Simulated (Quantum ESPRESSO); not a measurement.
# Projected density of states of magnetic Cr3Te4, part 2 of 2

Where do the states of the two spins of Cr3Te4 lie?

Quantum ESPRESSO 7.5; PBEsol with U = 3.5 eV on Cr d (ortho-atomic projectors); plane waves with GBRV 1.5 PBEsol potentials, no spin-orbit coupling.

So far, absolute magnetization (μB): step 2 (the magnetic state) 13.7.

## (3) Post-processing

Level of this step: PBEsol with U = 3.5 eV on Cr d (ortho-atomic projectors); plane waves with GBRV 1.5 PBEsol potentials, no spin-orbit coupling, projections on orthogonalised atomic orbitals (Quantum ESPRESSO).

The input, projwfc.in:

```
&PROJWFC
  prefix = 'pwscf'
  outdir = './tmp'
  filpdos = 'pdos'
  ngauss = 0
  degauss = 0.01
  DeltaE = 0.05
  Emin = -0.84
  Emax = 13.16
/
```

Run with:

```sh
$ OMP_NUM_THREADS=1 mpirun -n 4 projwfc.x -nk 4 -in projwfc.in > projwfc.out
```

What it wrote:

```text
[banner, memory and clock lines left out]
Program PROJWFC v.7.5 starts

     [... lines left out ...]
     IMPORTANT: XC functional enforced from input :
     Exchange-correlation= PBESOL
                           (   1   4  10   8   0   0   0)
     Any further DFT definition will be discarded
     Please, verify this is what you really want

     G-vector sticks info

     Check: negative core charge=   -0.000001

     negative rho (up, down):  0.000E+00 1.213E-02

     Gaussian broadening (read from input): ngauss,degauss=   0    0.010000

     Calling projwave ....

  Problem Sizes
  natomwfc =           46
  nbnd     =           53
  nkstot   =          136
  npwx     =         5092
  nkb      =          106

     Atomic states used for projection
     (read from pseudopotential files):

     state #   1: atom   1 (Cr ), wfc  1 (l=0 m= 1)
     state #   2: atom   1 (Cr ), wfc  2 (l=1 m= 1)
     state #   3: atom   1 (Cr ), wfc  2 (l=1 m= 2)
     state #   4: atom   1 (Cr ), wfc  2 (l=1 m= 3)
     state #   5: atom   1 (Cr ), wfc  3 (l=0 m= 1)
     state #   6: atom   1 (Cr ), wfc  4 (l=2 m= 1)
     state #   7: atom   1 (Cr ), wfc  4 (l=2 m= 2)
     state #   8: atom   1 (Cr ), wfc  4 (l=2 m= 3)
     state #   9: atom   1 (Cr ), wfc  4 (l=2 m= 4)
     state #  10: atom   1 (Cr ), wfc  4 (l=2 m= 5)
     state #  11: atom   2 (Cr ), wfc  1 (l=0 m= 1)
     state #  12: atom   2 (Cr ), wfc  2 (l=1 m= 1)
     state #  13: atom   2 (Cr ), wfc  2 (l=1 m= 2)
     state #  14: atom   2 (Cr ), wfc  2 (l=1 m= 3)
     state #  15: atom   2 (Cr ), wfc  3 (l=0 m= 1)
     state #  16: atom   2 (Cr ), wfc  4 (l=2 m= 1)
     state #  17: atom   2 (Cr ), wfc  4 (l=2 m= 2)
     state #  18: atom   2 (Cr ), wfc  4 (l=2 m= 3)
     state #  19: atom   2 (Cr ), wfc  4 (l=2 m= 4)
     state #  20: atom   2 (Cr ), wfc  4 (l=2 m= 5)
     state #  21: atom   3 (Cr ), wfc  1 (l=0 m= 1)
     state #  22: atom   3 (Cr ), wfc  2 (l=1 m= 1)
     state #  23: atom   3 (Cr ), wfc  2 (l=1 m= 2)
     state #  24: atom   3 (Cr ), wfc  2 (l=1 m= 3)
     state #  25: atom   3 (Cr ), wfc  3 (l=0 m= 1)
     state #  26: atom   3 (Cr ), wfc  4 (l=2 m= 1)
     state #  27: atom   3 (Cr ), wfc  4 (l=2 m= 2)
     state #  28: atom   3 (Cr ), wfc  4 (l=2 m= 3)
     state #  29: atom   3 (Cr ), wfc  4 (l=2 m= 4)
     state #  30: atom   3 (Cr ), wfc  4 (l=2 m= 5)
     state #  31: atom   4 (Te ), wfc  1 (l=0 m= 1)
     state #  32: atom   4 (Te ), wfc  2 (l=1 m= 1)
     state #  33: atom   4 (Te ), wfc  2 (l=1 m= 2)
     state #  34: atom   4 (Te ), wfc  2 (l=1 m= 3)
     state #  35: atom   5 (Te ), wfc  1 (l=0 m= 1)
     state #  36: atom   5 (Te ), wfc  2 (l=1 m= 1)
     state #  37: atom   5 (Te ), wfc  2 (l=1 m= 2)
     state #  38: atom   5 (Te ), wfc  2 (l=1 m= 3)
     state #  39: atom   6 (Te ), wfc  1 (l=0 m= 1)
     state #  40: atom   6 (Te ), wfc  2 (l=1 m= 1)
     state #  41: atom   6 (Te ), wfc  2 (l=1 m= 2)
     state #  42: atom   6 (Te ), wfc  2 (l=1 m= 3)
     state #  43: atom   7 (Te ), wfc  1 (l=0 m= 1)
     state #  44: atom   7 (Te ), wfc  2 (l=1 m= 1)
     state #  45: atom   7 (Te ), wfc  2 (l=1 m= 2)
     state #  46: atom   7 (Te ), wfc  2 (l=1 m= 3)

 [... projections of the bands left out ...]

Lowdin Charges:

     Atom #   1: total charge =  13.1381, s =  2.5350, p =  5.9965, d =  4.6066,
                 spin up      =   8.6432, s =  1.2992,
                 spin up      =   8.6432, p =  2.9984, pz=  0.9994, px=  0.9995, py=  0.9995,
                 spin up      =   8.6432, d =  4.3456, dz2=  0.7634, dxz=  0.9446, dyz=  0.9457, dx2-y2=  0.9634, dxy=  0.7286,
                 spin down    =   4.4949, s =  1.2358,
                 spin down    =   4.4949, p =  2.9981, pz=  0.9994, px=  0.9994, py=  0.9994,
                 spin down    =   4.4949, d =  0.2610, dz2=  0.0949, dxz=  0.0274, dyz=  0.0210, dx2-y2=  0.0221, dxy=  0.0956,
                 polarization =   4.1483, s =  0.0634, p =  0.0003, d =  4.0846,
     Atom #   2: total charge =  13.1224, s =  2.5604, p =  5.9970, d =  4.5651,
                 spin up      =   8.5656, s =  1.3192,
                 spin up      =   8.5656, p =  2.9986, pz=  0.9996, px=  0.9995, py=  0.9995,
                 spin up      =   8.5656, d =  4.2478, dz2=  0.9433, dxz=  0.8336, dyz=  0.7423, dx2-y2=  0.8217, dxy=  0.9069,
                 spin down    =   4.5568, s =  1.2412,
                 spin down    =   4.5568, p =  2.9984, pz=  0.9994, px=  0.9995, py=  0.9994,
                 spin down    =   4.5568, d =  0.3172, dz2=  0.0270, dxz=  0.0714, dyz=  0.1028, dx2-y2=  0.0743, dxy=  0.0418,
                 polarization =   4.0089, s =  0.0780, p =  0.0002, d =  3.9306,
     Atom #   3: total charge =  13.1224, s =  2.5604, p =  5.9970, d =  4.5651,
                 spin up      =   8.5656, s =  1.3192,
                 spin up      =   8.5656, p =  2.9986, pz=  0.9996, px=  0.9995, py=  0.9995,
                 spin up      =   8.5656, d =  4.2478, dz2=  0.9433, dxz=  0.8336, dyz=  0.7423, dx2-y2=  0.8217, dxy=  0.9069,
                 spin down    =   4.5568, s =  1.2412,
                 spin down    =   4.5568, p =  2.9984, pz=  0.9994, px=  0.9995, py=  0.9994,
                 spin down    =   4.5568, d =  0.3172, dz2=  0.0270, dxz=  0.0714, dyz=  0.1028, dx2-y2=  0.0743, dxy=  0.0418,
                 polarization =   4.0089, s =  0.0780, p =  0.0002, d =  3.9306,
     Atom #   4: total charge =   6.5442, s =  1.8935, p =  4.6507, d =  0.0000,
                 spin up      =   3.0057, s =  0.9471,
                 spin up      =   3.0057, p =  2.0586, pz=  0.7041, px=  0.6791, py=  0.6754,
                 spin up      =   3.0057, d =  0.0000, dz2=  0.0000, dxz=  0.0000, dyz=  0.0000, dx2-y2=  0.0000, dxy=  0.0000,
                 spin down    =   3.5385, s =  0.9464,
                 spin down    =   3.5385, p =  2.5921, pz=  0.8804, px=  0.8602, py=  0.8515,
                 spin down    =   3.5385, d =  0.0000, dz2=  0.0000, dxz=  0.0000, dyz=  0.0000, dx2-y2=  0.0000, dxy=  0.0000,
                 polarization =  -0.5328, s =  0.0006, p = -0.5334, d =  0.0000,
     Atom #   5: total charge =   6.5442, s =  1.8935, p =  4.6507, d =  0.0000,
                 spin up      =   3.0057, s =  0.9471,
                 spin up      =   3.0057, p =  2.0586, pz=  0.7041, px=  0.6791, py=  0.6754,
                 spin up      =   3.0057, d =  0.0000, dz2=  0.0000, dxz=  0.0000, dyz=  0.0000, dx2-y2=  0.0000, dxy=  0.0000,
                 spin down    =   3.5385, s =  0.9464,
                 spin down    =   3.5385, p =  2.5921, pz=  0.8804, px=  0.8602, py=  0.8515,
                 spin down    =   3.5385, d =  0.0000, dz2=  0.0000, dxz=  0.0000, dyz=  0.0000, dx2-y2=  0.0000, dxy=  0.0000,
                 polarization =  -0.5328, s =  0.0006, p = -0.5334, d =  0.0000,
     Atom #   6: total charge =   6.4534, s =  1.8944, p =  4.5589, d =  0.0000,
                 spin up      =   2.9080, s =  0.9475,
                 spin up      =   2.9080, p =  1.9605, pz=  0.6535, px=  0.6502, py=  0.6569,
                 spin up      =   2.9080, d =  0.0000, dz2=  0.0000, dxz=  0.0000, dyz=  0.0000, dx2-y2=  0.0000, dxy=  0.0000,
                 spin down    =   3.5454, s =  0.9469,
                 spin down    =   3.5454, p =  2.5984, pz=  0.8499, px=  0.8736, py=  0.8749,
                 spin down    =   3.5454, d =  0.0000, dz2=  0.0000, dxz=  0.0000, dyz=  0.0000, dx2-y2=  0.0000, dxy=  0.0000,
                 polarization =  -0.6373, s =  0.0006, p = -0.6379, d =  0.0000,
     Atom #   7: total charge =   6.4534, s =  1.8944, p =  4.5589, d =  0.0000,
                 spin up      =   2.9080, s =  0.9475,
                 spin up      =   2.9080, p =  1.9605, pz=  0.6535, px=  0.6502, py=  0.6569,
                 spin up      =   2.9080, d =  0.0000, dz2=  0.0000, dxz=  0.0000, dyz=  0.0000, dx2-y2=  0.0000, dxy=  0.0000,
                 spin down    =   3.5454, s =  0.9469,
                 spin down    =   3.5454, p =  2.5984, pz=  0.8499, px=  0.8736, py=  0.8749,
                 spin down    =   3.5454, d =  0.0000, dz2=  0.0000, dxz=  0.0000, dyz=  0.0000, dx2-y2=  0.0000, dxy=  0.0000,
                 polarization =  -0.6373, s =  0.0006, p = -0.6379, d =  0.0000,
     Spilling Parameter:   0.0094
```

Elapsed: 4.4 s, on 4 MPI ranks of Intel Xeon Platinum 8559C (Emerald Rapids), shared host; peak memory 0.58 GiB; 17 s of CPU time.

The density of states has structure finer than the step of the table below, so its rows give means over 0.5 eV, whole bins alone (the curve runs from -9.00 to 5.05 eV). Peaks (eV: height): up -2.45: 9.64, 0.75: 3.18; down -4.05: 2.6, -1.35: 4.5, 4.25: 7.4; Cr1 d up -2.40: 2.53, -1.55: 1; Cr1 d down 4.90: 1.78; Cr2 d up -2.45: 2.74.

Gaussian broadening of 0.136 eV on the SCF mesh. Density of states against energy, zero at the Fermi level; means over each step; 7 of 10 lines; values in states/eV/cell:

```csv
energy (eV),up,down,Cr1 d up,Cr1 d down,Cr2 d up,Cr2 d down,Te4 p up
-6.5,0,0,0,0,0,0,0
-6.0,0.0314,0,0.00122,0,0.00145,0,0.00750
-5.5,1.03,0.0278,0.0449,1.5e-4,0.0561,2.0e-4,0.226
-5.0,2.21,0.962,0.113,0.00562,0.151,0.00723,0.435
-4.5,2.90,2.30,0.285,0.0178,0.256,0.0177,0.422
-4.0,3.10,2.45,0.391,0.0273,0.496,0.0229,0.368
-3.5,5.54,1.74,1.15,0.0197,1.08,0.0219,0.504
-3.0,7.28,2.22,1.41,0.0206,1.69,0.0304,0.563
-2.5,8.74,2.44,2.23,0.0458,2.38,0.0449,0.337
-2.0,4.72,3.77,1.22,0.125,1.08,0.109,0.238
-1.5,3.41,4.08,0.809,0.130,0.598,0.183,0.284
-1.0,2.37,2.59,0.425,0.0669,0.321,0.121,0.298
-0.5,1.72,1.11,0.341,0.0277,0.200,0.0369,0.237
0.0,1.98,0.280,0.409,0.00746,0.233,0.00483,0.232
0.5,2.41,0.0152,0.278,1.1e-4,0.331,1.0e-4,0.254
1.0,2.63,2.9e-5,0.231,4.7e-6,0.357,4.7e-6,0.315
1.5,2.57,0.113,0.209,0.0224,0.325,0.0172,0.373
2.0,1.31,0.665,0.150,0.131,0.140,0.120,0.218
2.5,0.0641,1.85,0.00469,0.349,0.00425,0.424,0.00786
3.0,0.358,4.42,0.00381,0.990,0.00485,0.961,0.0172
3.5,0.860,5.74,0.0106,1.12,0.00954,1.55,0.0471
4.0,1.40,7.01,0.0168,1.42,0.0139,1.99,0.0776
4.5,1.58,6.46,0.0150,1.67,0.0125,1.66,0.0677
```

## (4) Outcome

- state: ferromagnetic
- largest moment in a sphere: 3.73 μB

The most distinct maxima of the density of states (up) lie at -2.45 and 0.75 eV, the highest at -2.45 eV. These are Kohn–Sham states without spin–orbit coupling, on the mesh of the self-consistent run.

[Logs and program files are shortened in this print: banners, set-up blocks, solver, clock and traceback lines can be left out without a mark of their own.]

[Logs are printed without paths, hosts, clocks, repeated set-up lines and the standing remarks that a program may print on its own settings, such as how far it seeks lower states.]

[Hosts, paths, dates, database ids (printed as entryN), source tags and the programs' standing remarks are cut or masked in the printed files.]

[Where a cell is said to come from a database of computed structures, the database is the Materials Project.]
